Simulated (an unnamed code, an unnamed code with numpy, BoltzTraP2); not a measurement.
# BN: deformation potentials from strained cells, part 2 of 2

Wanted: volume and shear deformation potentials of BN, with elastic constants from the same runs. The cell was relaxed beforehand at this level; its volume lies 4.8 % over that of the starting entry.

unnamed code; DFT LDA, scalar-relativistic, plane waves, PAW.

So far. Step 5 (Strained cell: uniform, -0.5 %): The pressure is 3.99 GPa.

### Step 10. Strained cell: along z, +0.5 % (continued)

From the run's Fermi level; bands 1 to 4 are filled. Levels at the listed points:

```
     k1       k2       k3  band 2 (eV)  band 3 (eV)  band 4 (eV)  band 5 (eV)  band 6 (eV)  band 7 (eV)
    0.5      0.5      0.5       -10.86        -6.23       -3.342        1.992        7.998        12.22
      0      0.5      0.5       -10.86       -6.231       -3.344        1.988        7.997        12.23
    0.5        0        0       -10.86       -6.231       -3.344        1.988        7.997        12.23
-0.1228  -0.4386  -0.4386        -10.7       -7.029        -3.11        2.122        9.112        11.85
-0.4386  -0.1228        0        -10.7       -7.029        -3.11        2.122        9.112        11.85
-0.3075  -0.3865  -0.0026       -10.15       -8.873        -1.98        2.709        10.08        10.85
-0.3865  -0.3075  -0.3034       -10.15       -8.873        -1.98        2.709        10.08        10.85
```

### Step 11. Strained cell: along z, -0.5 %

The cell differs from the one that the last finished run ended in (c 3.544 → 3.513 Å).

input.yaml reads:

```yaml
crystal:
  lattice:
    - [2.477213239, 0.0024291185, -0.2365180677]
    - [-1.2293043113, 2.1506735867, 0.2365292983]
    - [-0.9330284809, -0.89743348, 3.2660441247]
  atoms:
    - { symbol: B, position: [0.9911239995, 0.9914667125, -0.0060232881] }
    - { symbol: "N", position: [0.6570250005, 0.3244172875, 0.9928282881] }
kpoints:
  mp_grid: { grid: [10, 10, 10] }
hamiltonian:
  xc: lda
scf:
  occupations: { method: gaussian, width: 0.01 }
  n_extra_bands: 6
output:
  forces: true
  stress: true
  eigenvalues: true
  eigenstates:
    kpoints:
      - [0.5, 0.5, 0.5]
      - [0.0, 0.5, 0.5]
      - [0.5, 0.0, 0.0]
      - [-0.122787236, -0.438628622, -0.438562135]
      - [-0.438628622, -0.122787236, -2.2007e-05]
      - [-0.307524293, -0.386456849, -0.002569867]
      - [-0.386456849, -0.307524293, -0.303448991]
  write_potential: true
  volumetric_format: npy
relax:
  adjacent_minimum: "off"
  f_tol: 0.002
  max_steps: 30
```

Started as:

```
$ dft run input.yaml --threads 2 --pin off --max-ram 5120MiB --backend cpu --events-out ev --progress --plain --runs-dir out
```

Wall time 4.5 s (2 threads of Arm Neoverse V2, shared host); peak memory 0.34 GiB; 8.9 s of CPU time.

From the run's Fermi level; bands 1 to 4 are filled. Levels at the listed points:

```
     k1       k2       k3  band 2 (eV)  band 3 (eV)  band 4 (eV)  band 5 (eV)  band 6 (eV)  band 7 (eV)
    0.5      0.5      0.5       -10.84       -6.226       -3.358         1.97        7.999        12.33
      0      0.5      0.5       -10.85       -6.224       -3.352         1.98        7.999        12.32
    0.5        0        0       -10.85       -6.224       -3.352         1.98        7.999        12.32
-0.1228  -0.4386  -0.4386       -10.69       -7.023       -3.117        2.117        9.115        11.93
-0.4386  -0.1228        0       -10.69       -7.023       -3.117        2.117        9.115        11.93
-0.3075  -0.3865  -0.0026       -10.15       -8.862       -1.964        2.723         10.1        10.91
-0.3865  -0.3075  -0.3034       -10.15       -8.862       -1.964        2.723         10.1        10.91
```

### Step 12. Deformation potentials

Levels of different cells share no zero. Differences between bands need none; single edges are taken against the potential at the nuclei.

This step: DFT LDA, scalar-relativistic, plane waves, PAW (unnamed code with numpy post-processing).

This step gave:

| Property | Result |
| --- | --- |
| conduction volume potential | 2.56 eV, from the electrostatic potential at the nuclei |
| valence volume potential | 3.442 eV, from the electrostatic potential at the nuclei |
| longitudinal constants | 909.8, 919.8, 28.8 GPa, along x, y and z of the run's Cartesian frame, ions relaxed |
| modulus for uniform scaling (Voigt) | 258.7 GPa |
| volume deformation potential of the gap | -0.882 eV, dE_gap/dlnV |

Central differences at +-0.005; hydro per unit volume strain; mean over a degenerate set; potential at the nuclei: smooth potential under a Gaussian of 0.2 Å, mean over atoms; neither reference gives absolute potentials. Deformation, by row:

| strain | band | point | kx (Å⁻¹) | ky (Å⁻¹) | kz (Å⁻¹) | dE/d(strain), from the electrostatic potential at the nuclei (eV) | the same from the deepest semicore band (eV) | lowest branch less the mean (eV) | highest branch less the mean (eV) |
| --- | --- | --- | --- | --- | --- | --- | --- | --- | --- |
| hydro | conduction | Y_2 | -1.191 | 0.691 | 0.807 | 2.56 | - | - | - |
| hydro | conduction | L_2 | 0.056 | -1.491 | 0.565 | 2.556 | - | - | - |
| hydro | conduction | (0.12,-0.56,0.44) | -0.364 | 1.491 | -0.535 | 2.283 | - | - | - |
| hydro | valence | (0.31,-0.61,0) | -0.768 | 1.338 | 0.143 | 3.442 | - | - | - |
| xx | conduction | Y_2 | -1.191 | 0.691 | 0.807 | -0.758 | - | - | - |
| xx | conduction | L_2 | 0.056 | -1.491 | 0.565 | 7.82 | - | - | - |
| xx | conduction | L_2 | -1.322 | -0.693 | -0.565 | 0.699 | - | - | - |
| xx | conduction | (0.12,-0.56,0.44) | -0.364 | 1.491 | -0.535 | 6.801 | - | - | - |
| xx | conduction | (0.12,-0.56,0.44) | 1.475 | 0.425 | 0.535 | 0.781 | - | - | - |
| xx | valence | (0.31,-0.61,0) | -0.768 | 1.338 | 0.143 | 5.71 | - | - | - |
| xx | valence | (0.31,-0.61,0) | 1.542 | -0.001 | -0.143 | 4.878 | - | - | - |
| yy | conduction | Y_2 | -1.191 | 0.691 | 0.807 | 4.978 | - | - | - |
| yy | conduction | L_2 | 0.056 | -1.491 | 0.565 | -2.164 | - | - | - |
| yy | conduction | L_2 | -1.322 | -0.693 | -0.565 | 4.957 | - | - | - |
| yy | conduction | (0.12,-0.56,0.44) | -0.364 | 1.491 | -0.535 | -1.699 | - | - | - |
| yy | conduction | (0.12,-0.56,0.44) | 1.475 | 0.425 | 0.535 | 4.317 | - | - | - |
| yy | valence | (0.31,-0.61,0) | -0.768 | 1.338 | 0.143 | 5.044 | - | - | - |
| yy | valence | (0.31,-0.61,0) | 1.542 | -0.001 | -0.143 | 5.87 | - | - | - |
| zz | conduction | Y_2 | -1.191 | 0.691 | 0.807 | 3.4 | - | - | - |
| zz | conduction | L_2 | 0.056 | -1.491 | 0.565 | 1.927 | - | - | - |
| zz | conduction | (0.12,-0.56,0.44) | -0.364 | 1.491 | -0.535 | 1.666 | - | - | - |
| zz | valence | (0.31,-0.61,0) | -0.768 | 1.338 | 0.143 | -0.426 | - | - | - |

One per cent more volume, by uniform scaling, moves the gap of 3.95 eV by -9 meV.

### Step 13. What came out

| Property | Result |
| --- | --- |
| conduction volume potential | 2.56 eV, from the electrostatic potential at the nuclei |
| valence volume potential | 3.442 eV, from the electrostatic potential at the nuclei |
| longitudinal constants | 909.8, 919.8, 28.8 GPa, along x, y and z of the run's Cartesian frame, ions relaxed |
| modulus for uniform scaling (Voigt) | 258.7 GPa |
| volume deformation potential of the gap | -0.882 eV, dE_gap/dlnV |

**Reading.** The gap changes by -0.88 eV per unit of uniform volume strain; no pressure coefficient is given, since the simple scheme used here fails for monoclinic and triclinic cells, for very soft cells and where levels near the edge can cross. Uniform shrinking of the cell opens the gap. Differences between bands need no reference. Shifts of a single edge depend on the reference, and the one used here is not absolute. A valley off the symmetry points is so flat that its masses mean little at room temperature. Heavy hole masses rest on level differences of a few meV, which the changing plane-wave count disturbs at this cutoff; they can be off by a quarter. The relaxation ended in space group R3m.

[Launcher and loader lines and one remark on files are left out of these logs.]

[Logs are printed without paths, hosts, clocks, repeated set-up lines and the standing remarks that a program may print on its own settings, such as how far it seeks lower states.]

[Hosts, paths, dates, database ids (printed as entryN), source tags and the programs' standing remarks are cut or masked in the printed files.]
